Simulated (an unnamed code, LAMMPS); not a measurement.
## Convergence of a linear-scaling basis for amorphous SiO1.8 (157 atoms)

Aim: test how closely localised support functions follow the reference on amorphous SiO1.8 (157 atoms), and at what cost. A setting counts as converged where the r.m.s. difference of forces stays under 1 % of the r.m.s. force.

Calculated with the unnamed code; Kohn-Sham DFT, PBE, PAW (set soft_2), plane waves.

## Step 1: The structure

The cell holds 157 atoms: 56 Si and 101 O. Cell: a = 13.303 Å, b = 13.303 Å, c = 13.303 Å, α = 90.0°, β = 90.0°, γ = 90.0°. 157 atoms (56 Si, 101 O) placed at random at 2.25 g/cm³, melted at 5000 K for 10 ps at fixed volume with the Tersoff Si-O potential (Munetoh et al., Comput. Mater. Sci. 39, 334 (2007)). Quenched from 5000 K to 300 K at 10 K/ps and fixed volume, held 5 ps.

Limits known from the start: The quench rate of 10 K/ps is orders of magnitude faster than experiment, which tends to freeze in extra defects. The starting topology of bonds comes from the classical model, and needn't be the one that DFT or experiment would give. Only the Γ point is sampled, in a cell whose shortest periodic width is 13 Å.

## Step 2: Making the structure

A classical potential makes the cell, at a small fraction of what the same run would cost in DFT.

This step: classical MD, Tersoff Si-O potential (Munetoh et al., Comput. Mater. Sci. 39, 334 (2007)) (LAMMPS 22 Jul 2025 - Update 4).

Contents of in.lmp:

```
# melt-quench of Si56O101
units metal
atom_style atomic
boundary p p p
region box block 0 13.3032 0 13.3032 0 13.3032
create_box 2 box
mass 1 28.0850   # Si
mass 2 15.9990   # O
create_atoms 1 random 56 185793 NULL overlap 1.78 maxtry 2000
create_atoms 2 random 101 185800 NULL overlap 1.78 maxtry 2000
pair_style tersoff
pair_coeff * * SiO.tersoff Si O
neigh_modify delay 0 every 1 check yes
thermo_style custom step time temp pe press density
thermo_modify norm yes
timestep 0.001
thermo 100
min_style cg
minimize 1e-4 1e-4 200 2000
reset_timestep 0
velocity all create 5000 185794 mom yes dist gaussian
fix lim all nve/limit 0.05
fix lan all langevin 5000 5000 0.1 185795 zero yes
thermo 500
run 1000 post no
unfix lim
unfix lan
thermo 1666
fix md all nvt temp 5000 5000 0.1
run 10000 post no
unfix md
thermo 47000
fix md all nvt temp 5000 300 0.1
run 470000 post no
unfix md
thermo 2500
fix md all nvt temp 300 300 0.1
run 5000 post no
unfix md
write_dump all custom glass.dump id type xs ys zs modify sort id
```

On the command line:

```bash
$ lmp -in in.lmp -log none -nocite
```

Numbers of over 12 decimals in the logs are rounded to 6 here.

The log of the run:

```text
LAMMPS (22 Jul 2025 - Update 4)
Created orthogonal box = (0 0 0) to (13.3032 13.3032 13.3032)
Created 56 atoms
Created 101 atoms
   Step          Time           Temp          PotEng         Press         Density
         0   0              0             -1.6278457     -288959.68      2.2489965
        57   0.057          0             -3.9993512      4021.3221      2.2489965
Minimization stats:
  Stopping criterion = energy tolerance
  Energy initial, next-to-last, final =
     -1.62784566813045  -3.99896109828142  -3.99935122463221
  Force two-norm initial, final = 133.43295 8.6729727
[... 14 lines left out ...]
[... 1 line left out ...]
   Step          Time           Temp          PotEng         Press         Density
[... 12 lines left out ...]
   Step          Time           Temp          PotEng         Press         Density
    481000   481            281.46981     -6.5402462     -32891.176      2.2489965
    482500   482.5          324.44016     -6.5417166     -31413.993      2.2489965
    485000   485            329.97706     -6.5404353     -39653.485      2.2489965
    486000   486            281.40019     -6.5476668     -33626.151      2.2489965
```

## Step 3: Plane-wave single point

This run is the reference for what follows, at a cutoff of 420 eV.

Contents of input.yaml:

```yaml
crystal:
  lattice:
    - [13.3032, 0.0, 0.0]
    - [0.0, 13.3032, 0.0]
    - [0.0, 0.0, 13.3032]
  atoms:
    - { symbol: Si, position: [0.75102, 0.79775, 0.10817] }
    - { symbol: Si, position: [0.3049, 0.18697, 0.37384] }
    - { symbol: Si, position: [0.3991, 0.76005, 0.71833] }
    - { symbol: Si, position: [0.59075, 0.04034, 0.93801] }
    - { symbol: Si, position: [0.02398, 0.22941, 0.32271] }
    - { symbol: Si, position: [0.06212, 0.64103, 0.27043] }
    - { symbol: Si, position: [0.07021, 0.44525, 0.40856] }
    - { symbol: Si, position: [0.91063, 0.16043, 0.88363] }
    - { symbol: Si, position: [0.56493, 0.72288, 0.22332] }
    - { symbol: Si, position: [0.49446, 0.76932, 0.44691] }
    - { symbol: Si, position: [0.31304, 0.42099, 0.68959] }
    - { symbol: Si, position: [0.48183, 0.22826, 0.11781] }
    - { symbol: Si, position: [0.2259, 0.62712, 0.64288] }
    - { symbol: Si, position: [0.19189, 0.86035, 0.24468] }
    - { symbol: Si, position: [0.505, 0.34716, 0.74932] }
    - { symbol: Si, position: [0.68088, 0.87427, 0.78747] }
    - { symbol: Si, position: [0.67721, 0.14497, 0.13431] }
    - { symbol: Si, position: [0.79041, 0.71726, 0.49879] }
    - { symbol: Si, position: [0.27908, 0.48671, 0.48144] }
    - { symbol: Si, position: [0.30511, 0.27142, 0.01036] }
    - { symbol: Si, position: [0.45752, 0.60572, 0.06984] }
    - { symbol: Si, position: [0.47952, 0.38144, 0.53721] }
    - { symbol: Si, position: [0.88883, 0.79172, 0.70968] }
    - { symbol: Si, position: [0.23158, 0.56154, 0.11787] }
    - { symbol: Si, position: [0.3651, 0.02961, 0.20305] }
    - { symbol: Si, position: [0.49617, 0.13368, 0.5065] }
    - { symbol: Si, position: [0.54954, 0.49528, 0.23604] }
    - { symbol: Si, position: [0.0733, 0.92782, 0.60788] }
    - { symbol: Si, position: [0.58247, 0.02909, 0.31261] }
    - { symbol: Si, position: [0.90878, 0.95296, 0.01251] }
    - { symbol: Si, position: [0.66163, 0.46028, 0.87196] }
    - { symbol: Si, position: [0.88884, 0.51169, 0.54919] }
    [... 119 atom lines left out ...]
    - { symbol: O, position: [0.14315, 0.62739, 0.17285] }
    - { symbol: O, position: [0.26019, 0.46437, 0.18744] }
    - { symbol: O, position: [0.13905, 0.36439, 0.87656] }
    - { symbol: O, position: [0.75127, 0.80753, 0.42013] }
    - { symbol: O, position: [0.80404, 0.85833, 0.76868] }
    - { symbol: O, position: [0.95841, 0.45237, 0.4655] }
kpoints:
  mp_grid: { grid: [1, 1, 1] }
hamiltonian:
  xc: pbe
scf:
  occupations: { method: fermi_dirac, width: 0.05 }
output:
  forces: true
  stress: true
  populations: true
  dos:
    method: { smearing: { sigma: 0.08 } }
    de: 0.1
    projected: { site_lists: { O: [O], Si: [Si] } }
  eigenvalues: true
  write_density: true
  write_potential: true
  volumetric_format: npy
  elf: true
```

On the command line:

```bash
$ dft run input.yaml --threads 4 --pin off --max-ram 8192MiB --backend cpu --events-out ev --progress --plain --runs-dir out
```

The log of the run:

```text
Engine: dft, aarch64-unknown-linux-gnu
Pseudopotentials: kind: paw
Pseudopotential: Si, paw, valence charge 4, recommended cutoff 420 eV (normal), Si.paw
Pseudopotential: O, paw, valence charge 6, recommended cutoff 420 eV (normal), O.paw
[... 5 lines on functional and potentials left out ...]
Crystal: 157 atoms, lattice volume = 2354.336 Å³
Basis set: ecut = 420 eV, 46297 PW (Γ), exchange–correlation on 180×180×180 points (8 copies of the dense FFT grid, shifted against one another)
Bands: 572, of which v1, the nominal top of the filled ones, is band 415 counted from 1 (414 counted from 0)
Symmetry: 1 space group operations
Space group: P1 (ITA 1), of the structure as read, at distance tolerance 1.3e-4 Å
k-points: 1
[... 5 lines on functional and potentials left out ...]
Initial density: superposition of atomic densities (neutral atoms: chi_scale 0, normalization atom), corrected by the library's trained network
Initial wavefunctions: pseudopotential atomic-orbital guess
Functional: x = pbe(κ = 0.804, μ = 0.219515), c = pbe(β = 0.066725)
SCF iter   1: F=—  HF=-92998.407029 eV  |F-HF|=—  |Δ(HF+E_count)|=         —  Δρ=1.43e-2  dr2=2.11e1  ethr=1.77e-3  ⟨swp⟩=6.0  Hψ=2751  notcnv=0  defer=78
preconditioner: auto → LDOS  [insulator: Δε(μ)=0.177 eV  Ē_g=14.884 eV  σ=0.050 eV  W_gap=0.52  n_scr=460 (ndim 8)  ℏωp=21.8 eV  f_vac=0.212  D(μ)=28.17/eV (n_scr^D=122)  ε∞_Penn≈3.1  β→1.0]
SCF iter   2: F=—  HF=-93003.635589 eV  |F-HF|=—  |Δ(HF+E_count)|=    5.23e0  Δρ=2.00e-2  dr2=3.29e1  ethr=1.77e-3  ⟨swp⟩=3.0  Hψ=1006  notcnv=0  defer=135
SCF iter   3: F=—  HF=-92998.533699 eV  |F-HF|=—  |Δ(HF+E_count)|=    5.10e0  Δρ=1.19e-2  dr2=1.35e1  ethr=1.77e-3  ⟨swp⟩=3.0  Hψ=891  notcnv=0  defer=128
SCF iter   4: F=—  HF=-92997.233475 eV  |F-HF|=—  |Δ(HF+E_count)|=    1.30e0  Δρ=9.46e-3  dr2=8.91e0  ethr=1.63e-3  ⟨swp⟩=4.0  Hψ=1465  notcnv=0  defer=132
SCF iter   5: F=—  HF=-92996.348466 eV  |F-HF|=—  |Δ(HF+E_count)|=   8.85e-1  Δρ=5.06e-3  dr2=2.84e0  ethr=1.07e-3  ⟨swp⟩=2.0  Hψ=469  notcnv=0  defer=132
SCF iter   6: F=—  HF=-92996.274821 eV  |F-HF|=—  |Δ(HF+E_count)|=   7.36e-2  Δρ=5.13e-3  dr2=2.26e0  ethr=3.42e-4  ⟨swp⟩=3.0  Hψ=661  notcnv=0  defer=131
SCF iter   7: F=—  HF=-92996.224982 eV  |F-HF|=—  |Δ(HF+E_count)|=   4.98e-2  Δρ=3.81e-3  dr2=1.26e0  ethr=2.72e-4  ⟨swp⟩=1.0  Hψ=441  notcnv=0  defer=131
SCF iter   8: F=—  HF=-92996.203662 eV  |F-HF|=—  |Δ(HF+E_count)|=   2.13e-2  Δρ=2.70e-3  dr2=7.50e-1  ethr=1.51e-4  ⟨swp⟩=2.0  Hψ=443  notcnv=0  defer=131
SCF iter   9: F=—  HF=-92996.189232 eV  |F-HF|=—  |Δ(HF+E_count)|=   1.44e-2  Δρ=2.03e-3  dr2=4.21e-1  ethr=9.04e-5  ⟨swp⟩=1.0  Hψ=441  notcnv=0  defer=131
SCF iter  10: F=—  HF=-92996.175596 eV  |F-HF|=—  |Δ(HF+E_count)|=   1.36e-2  Δρ=6.54e-4  dr2=3.22e-2  ethr=5.07e-5  ⟨swp⟩=1.0  Hψ=441  notcnv=0  defer=131
[...]
SCF iter  16: F=—  HF=-92996.173824 eV  |F-HF|=—  |Δ(HF+E_count)|=   3.49e-5  Δρ=6.41e-5  dr2=2.12e-4  ethr=5.97e-8  ⟨swp⟩=2.0  Hψ=448  notcnv=0  defer=131
SCF iter  17: F=—  HF=-92996.173832 eV  |F-HF|=—  |Δ(HF+E_count)|=   7.80e-6  Δρ=3.87e-5  dr2=6.19e-5  ethr=2.55e-8  ⟨swp⟩=2.0  Hψ=452  notcnv=0  defer=131
SCF iter  18: F=—  HF=-92996.173994 eV  |F-HF|=—  |Δ(HF+E_count)|=   1.62e-4  Δρ=2.55e-5  dr2=2.60e-5  ethr=7.46e-9  ⟨swp⟩=2.0  Hψ=988  notcnv=0  defer=131
SCF iter  19: F=—  HF=-92996.173994 eV  |F-HF|=—  |Δ(HF+E_count)|=   2.81e-9  Δρ=1.27e-5  dr2=6.41e-6  ethr=3.13e-9  ⟨swp⟩=2.0  Hψ=474  notcnv=0  defer=131
SCF iter  20: F=—  HF=-92996.173993 eV  |F-HF|=—  |Δ(HF+E_count)|=   3.89e-7  Δρ=8.48e-6  dr2=2.66e-6  ethr=7.72e-10  ⟨swp⟩=2.0  Hψ=772  notcnv=0  defer=131
SCF iter  21: F=—  HF=-92996.173993 eV  |F-HF|=—  |Δ(HF+E_count)|=   4.07e-8  Δρ=6.12e-6  dr2=1.40e-6  ethr=3.21e-10  ⟨swp⟩=2.0  Hψ=772  notcnv=0  defer=131
SCF iter  22: F=—  HF=-92996.173993 eV  |F-HF|=—  |Δ(HF+E_count)|=   9.06e-8  Δρ=3.87e-6  dr2=6.14e-7  ethr=1.69e-10  ⟨swp⟩=2.0  Hψ=772  notcnv=0  defer=131
SCF iter  23: F=—  HF=-92996.173993 eV  |F-HF|=—  |Δ(HF+E_count)|=   1.91e-8  Δρ=3.36e-6  dr2=5.47e-7  ethr=7.40e-11  ⟨swp⟩=2.0  Hψ=642  notcnv=0  defer=131
SCF iter  24: F=—  HF=-92996.173993 eV  |F-HF|=—  |Δ(HF+E_count)|=   1.92e-8  Δρ=2.12e-6  dr2=1.86e-7  ethr=6.59e-11  ⟨swp⟩=2.0  Hψ=442  notcnv=0  defer=131
SCF iter  25: F=-92996.173993 eV  HF=-92996.173993 eV  |F-HF|=4.98e-8  |Δ(HF+E_count)|=   4.60e-9  Δρ=1.34e-6  dr2=7.49e-8  ethr=1.20e-11  ⟨swp⟩=21.0  Hψ=4880  notcnv=0
SCF 1 converged in 25 iterations: F = -92996.173993 eV  dr2 = 7.49e-8
  greatest PAW one-centre occupation: 0.891 electrons in one spin orbital (limit 2), on the O atom at site 82 (counted from 0), in its partial waves of l = 0
WARN: The input density's exchange-correlation potential varies sharply where the density is thin. Do not read a vacuum level from v_tot or v_xc, or from such a field of the output density. On a cell that repeats whose density bears no net charge and no dipole along the vacuum's axis use v_es (v_loc + v_h of the components); [...]
SCF converged after 25 iterations
Free energy (F): -92996.173993 eV
Harris-Foulkes:  -92996.173993 eV  (|F-HF|=4.98e-8)
Internal energy: -92995.823104 eV  (E = F + TS)
E sigma→0 (E₀):  -92995.998549 eV
Entropy (-TS):   -0.350889 eV (-2.235 meV/atom)
Fermi energy:    6.150566 eV
--- Per-component energies (eV) ---
  E_band       = -4483.105676
  E_kinetic    = 20456.115917
  E_local      = -66288.467909  (includes V_loc(G=0)·N_el)
  E_nonlocal   = 6175.355642
  E_hartree    = 25602.371652
  E_xc         = -10591.134545
  E_vxc        = -12196.283035  (∫ρ·V_xc dr)
  E_paw        = -44752.784297  (= ΣΔE_a)
  E_vpaw       = -3834.827223  (= ΣTr[D̂ρ^β])
  E_aug_tail   = 0.254845  (compensation charges beyond the density's cutoff)
  E_ewald      = -23597.534408
  E_smearing   = -0.350889  (= −TS)
  E_closure    = -0.000000  (closes the sum)
  Σ components = -92996.173993   (vs F -92996.173993, Δ=0.00e0)
--- Forces (eV/Å), atoms counted from 1 ---
  atom   1  Si     0.42809829     0.33143383     0.77930239
  atom   2  Si     0.69047011    -0.70708806    -2.13110303
  atom   3  Si     0.52826165    -1.36445998     0.26000450
  atom   4  Si    -1.68860082    -1.66889996    -1.35911995
  atom   5  Si     2.34603903    -0.59542204    -1.24202572
  atom   6  Si    -0.65822686     0.22387708    -1.82604775
  atom   7  Si    -3.36067153     1.45121945    -1.95031655
  atom   8  Si     0.84399691     1.66645874     0.81237659
  atom   9  Si     1.56310489     1.94220628     1.48562431
  atom  10  Si     0.08374722    -0.19442222    -0.52051534
  atom  11  Si    -3.18151272    -0.21814798     3.12765461
  atom  12  Si    -4.81490165    -2.77436057     6.78862899
  atom  13  Si    -1.45942178     3.16308922    -0.83678908
  atom  14  Si     2.43129056     1.69729921    -1.22139836
[...]
atom 156  O     -0.91354107     0.48997797     0.92995890
  atom 157  O      1.32696922    -0.50000321     0.35030445
  max |Σ_I F_I| component: 1.02e-4 eV/Å
--- Stress (GPa, compression-positive) ---
        3.148940       0.195336       0.095999
        0.195337       1.985911       0.047915
        0.095999       0.047917       2.329264
  P = ⅓ Tr σ = 2.4880 GPa (24.880 kbar)
--- Band table (eV) ---
  k-point 0: bands = ["-20.8218", "-20.6497", "-20.3465", "-20.0521", [... 556 levels ...], "11.8926", "11.9164", "11.9443", "11.9681", "11.9832", "12.0091", "12.0411", "12.0618", "12.0860", "12.1211", "12.1550", "12.1916"]
--- Löwdin populations: 157 sites ---
  site symbol       q [e]
     0     Si      2.2751
     1     Si      2.2923
     2     Si      2.7855
[...]
156      O      6.7539
  spilling = 0.014364 (of n_electrons = 830.000000)
```

It took 1.9 min on 4 threads of Arm Neoverse V1, shared host; peak memory 3.4 GiB; 7.4 min of CPU time.

The program notes that the exchange-correlation potential is rough where the density is thin.

Numbers from this run:

```
free energy                             : -92996.1740 eV
free energy per atom                    : -592.3323 eV/atom
SCF cycles                              : 25
pressure                                : 2.488 GPa
r.m.s. force component                  : 1.511 eV/Å
longest force                           : 8.773 eV/Å
Fermi energy                            : 6.151 eV
levels partly filled by over 2 per cent : 7
spilling of the projection              : 0.01436
```

The r.m.s. force component of 1.5 eV/Å sets the scale for the differences below.

## Step 4: Support functions medium

The cell is solved in localised support functions. Besides, the program derives a nominal cutoff of 464 eV for this run, against the reference's 420.

This step: Kohn-Sham DFT, PBE, PAW (set soft_2), localised support functions (medium) (unnamed code).

input.yaml, the sections that differ from step 3:

```yaml
scf:
  occupations: { method: fermi_dirac, width: 0.05 }
  eigensolver: { kind: { support_functions: { accuracy: medium } } }
  max_iter: 150
output:
  forces: true
  eigenvalues: true
# crystal, kpoints, hamiltonian: as in step 3
```

The log of the run:

```text
Warning: scf.eigensolver.kind.support_functions: disabling space-group detection — the functions' gradient is summed over unrotated k-points, so no spatial operation reduces the k-mesh or symmetrises the density; time reversal is kept, so that k and −k are solved as one point where they differ and the mesh holds both, and exact exchange and, on two spinor components, a DFT+U term hold to it where the run has them: [...]
Warning: basis.ecutwfc = 464 eV, auto-derived: no grid that the accuracy of the support functions lays serves the files at the lower one that their records recommend; a deck with other species or settings can derive another value
settings of this run that can trade accuracy for cost: scf.eigensolver.kind.support_functions [...]
[...]
Crystal: 157 atoms, lattice volume = 2354.336 Å³
Basis set: ecut = 464 eV, 53355 PW (Γ), exchange–correlation on 240×240×240 points (8 copies of the dense FFT grid, shifted against one another)
Bands: 498, of which v1, the nominal top of the filled ones, is band 415 counted from 1 (414 counted from 0)
Symmetry: 1 space group operations
k-points: 1
[...]
SCF iter   1: F=—  HF=-92966.142932 eV  |F-HF|=—  |Δ(HF+E_count)|=         —  Δρ=1.08e-1  dr2=2.97e2  ethr=1.00e-1
[...]
SCF iter  13: F=—  HF=-92996.867198 eV  |F-HF|=—  |Δ(HF+E_count)|=   2.60e-3  Δρ=1.49e-5  dr2=8.38e-6  ethr=4.87e-9  κ⁻¹=7.6e-5(r=7)
SCF iter  14: F=-92996.869324 eV  HF=-92996.869322 eV  |F-HF|=1.73e-6  |Δ(HF+E_count)|=   2.12e-3  Δρ=7.30e-6  dr2=2.49e-6  ethr=1.01e-9
SCF 1 converged in 14 iterations: F = -92996.900660 eV  dr2 = 2.49e-6
[...]
SCF converged after 14 iterations
Stability not checked: this state was not tested for a lower state beside it, because the mixer in use, unlike msr1, does not test its closes by its own steps (another_mixer; see scf.mixing.algorithm and scf.lower_state_search)
Free energy (F): -92996.900660 eV
[...]
Internal energy: -92996.550014 eV  (E = F + TS)
E sigma→0 (E₀):  -92996.725337 eV
Entropy (-TS):   -0.350646 eV (-2.233 meV/atom)
Fermi energy:    6.151120 eV
[...]
Σ components = -92996.900660   (vs F -92996.900660, Δ=0.00e0)
--- Forces (eV/Å), atoms counted from 1 ---
  atom   1  Si     0.42827461     0.33200780     0.77987831
  atom   2  Si     0.69070615    -0.70723184    -2.13198163
  atom   3  Si     0.52806195    -1.36187504     0.26039187
  atom   4  Si    -1.68869206    -1.66886536    -1.35879954
[...]
atom 157  O      1.32731188    -0.49959831     0.35069181
  max |Σ_I F_I| component: 9.42e-4 eV/Å
--- Band table (eV) ---
[...]
```

It took 4.8 min on 4 threads; peak memory 7.1 GiB; 19 min of CPU time.

The program notes that the band table was not solved further than the SCF left it and it switched symmetry off.

Keys that differ from the reference: support_functions.accuracy = "medium" and scf.max_iter = 150.

Forces differ from the reference by 0.69 meV/Å r.m.s., 0.045 % of their size, well within a tolerance of 1 %; the energy by -4.6 meV/atom. It took 4.8 min and 14 cycles; the reference's time can't be set against it, since the two runs asked for unlike analyses.

## Step 5: Support functions low

With localised support functions most steps grow linearly with size, though the diagonalisation grows faster unless the density matrix is cut; this run measures error and cost at this size.

This step: Kohn-Sham DFT, PBE, PAW (set soft_2), localised support functions (low) (unnamed code).

input.yaml, the sections that differ from step 4:

```yaml
scf:
  occupations: { method: fermi_dirac, width: 0.05 }
  eigensolver: { kind: { support_functions: { accuracy: low } } }
  max_iter: 150
# crystal, kpoints, hamiltonian, output: as in step 4
```

The log of the run:

```text
[...]
Crystal: 157 atoms, lattice volume = 2354.336 Å³
Basis set: ecut = 420 eV, 46297 PW (Γ), exchange–correlation on 192×192×192 points (8 copies of the dense FFT grid, shifted against one another)
Bands: 498, of which v1, the nominal top of the filled ones, is band 415 counted from 1 (414 counted from 0)
Symmetry: 1 space group operations
k-points: 1
[...]
SCF iter   1: F=—  HF=-92965.745046 eV  |F-HF|=—  |Δ(HF+E_count)|=         —  Δρ=1.08e-1  dr2=2.98e2  ethr=1.00e-1
[...]
SCF iter  11: F=—  HF=-92996.854271 eV  |F-HF|=—  |Δ(HF+E_count)|=   4.77e-3  Δρ=5.37e-5  dr2=1.01e-4  ethr=5.00e-8  κ⁻¹=1.1e-4(r=7)
SCF iter  12: F=-92996.857750 eV  HF=-92996.857734 eV  |F-HF|=1.67e-5  |Δ(HF+E_count)|=   3.46e-3  Δρ=2.19e-5  dr2=1.91e-5  ethr=1.22e-8
SCF 1 converged in 12 iterations: F = -92996.895167 eV  dr2 = 1.91e-5
[...]
SCF converged after 12 iterations
[...]
Free energy (F): -92996.895167 eV
[...]
Internal energy: -92996.544569 eV  (E = F + TS)
E sigma→0 (E₀):  -92996.719868 eV
Entropy (-TS):   -0.350597 eV (-2.233 meV/atom)
Fermi energy:    6.151211 eV
[...]
Σ components = -92996.895167   (vs F -92996.895167, Δ=0.00e0)
--- Forces (eV/Å), atoms counted from 1 ---
  atom   1  Si     0.42862592     0.33225700     0.77999505
  atom   2  Si     0.69060009    -0.70766452    -2.13182331
  atom   3  Si     0.52881079    -1.36321050     0.25991158
  atom   4  Si    -1.68883193    -1.66828254    -1.35847851
[...]
atom 157  O      1.32729909    -0.49969093     0.35077915
  max |Σ_I F_I| component: 6.49e-3 eV/Å
--- Band table (eV) ---
[...]
```

It took 2.4 min on 4 threads; peak memory 4.9 GiB; 9.6 min of CPU time.

Keys that differ from the reference: support_functions.accuracy = "low" and scf.max_iter = 150.

Forces differ from the reference by 0.71 meV/Å r.m.s., 0.047 % of their size, well within a tolerance of 1 %; the energy by -4.6 meV/atom.

(Part 1 of 3 ends here.)

[Logs are printed without paths, hosts, clocks, repeated set-up lines and the standing remarks that a program may print on its own settings, such as how far it seeks lower states.]

[Hosts, paths, dates, database ids (printed as entryN), source tags and the programs' standing remarks are cut or masked in the printed files.]
